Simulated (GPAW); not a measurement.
Planning a run of GPAW 26.7.0 on SiC (P6_3mc). The input:

```python
import json
import numpy as np
from gpaw.mpi import world
from gpaw.response.g0w0 import G0W0

gw = G0W0('full.gpw',
    filename='gw',
    kpts=[0, 2],
    bands=(14, 18),
    ecut=65,
    nbands=98,
    integrate_gamma='WS',
    ppa=True)
gw.calculate()
res = {mode: {k: v for k, v in r.items() if k != 'sigma_eskwn'}
       for mode, r in gw.all_results.items()}

if world.rank == 0:
    with open('result.json', 'w') as f:
        json.dump(res, f, default=lambda x: x.tolist())
```

```sh
mpirun -n 4 gpaw python run.py
```

The stored states that it reads are on a 3×3×2 mesh. Symmetry: P6_3mc, No. 186, hexagonal system. The conventional cell has a = 3.076 Å, b = 3.076 Å, c = 10.071 Å, α = 90.00°, β = 90.00°, γ = 120.00°. Nearest to Si lie 4 C at 1.88 to 1.89 Å. Nearest to C lie 4 Si at 1.88 to 1.89 Å. Nearest to C lie 4 Si at 1.88 to 1.89 Å. Farther neighbours are not listed.

**Question.** Estimate wall time and host memory on 4 MPI ranks of Intel Xeon Platinum 8375C at 2.90GHz (Ice Lake), shared host.

It took 20 s; on shared hardware allow 10 s to 40 s. Peak host memory was 1.2 GiB.

The screening grows as filled bands × empty bands × pairs of k points, times the square of the screening basis for the matrix.

[Paths, hosts, dates, memory and timing lines, banners, echoed tables and standing remarks are left out of the program output.]

[Logs are printed without paths, hosts, clocks, repeated set-up lines and the standing remarks that a program may print on its own settings, such as how far it seeks lower states.]

[Runs of the session that timed out or met a known fault of the program may be left out.]

[Hosts, paths, dates, database ids (printed as entryN), source tags and the programs' standing remarks are cut or masked in the printed files.]
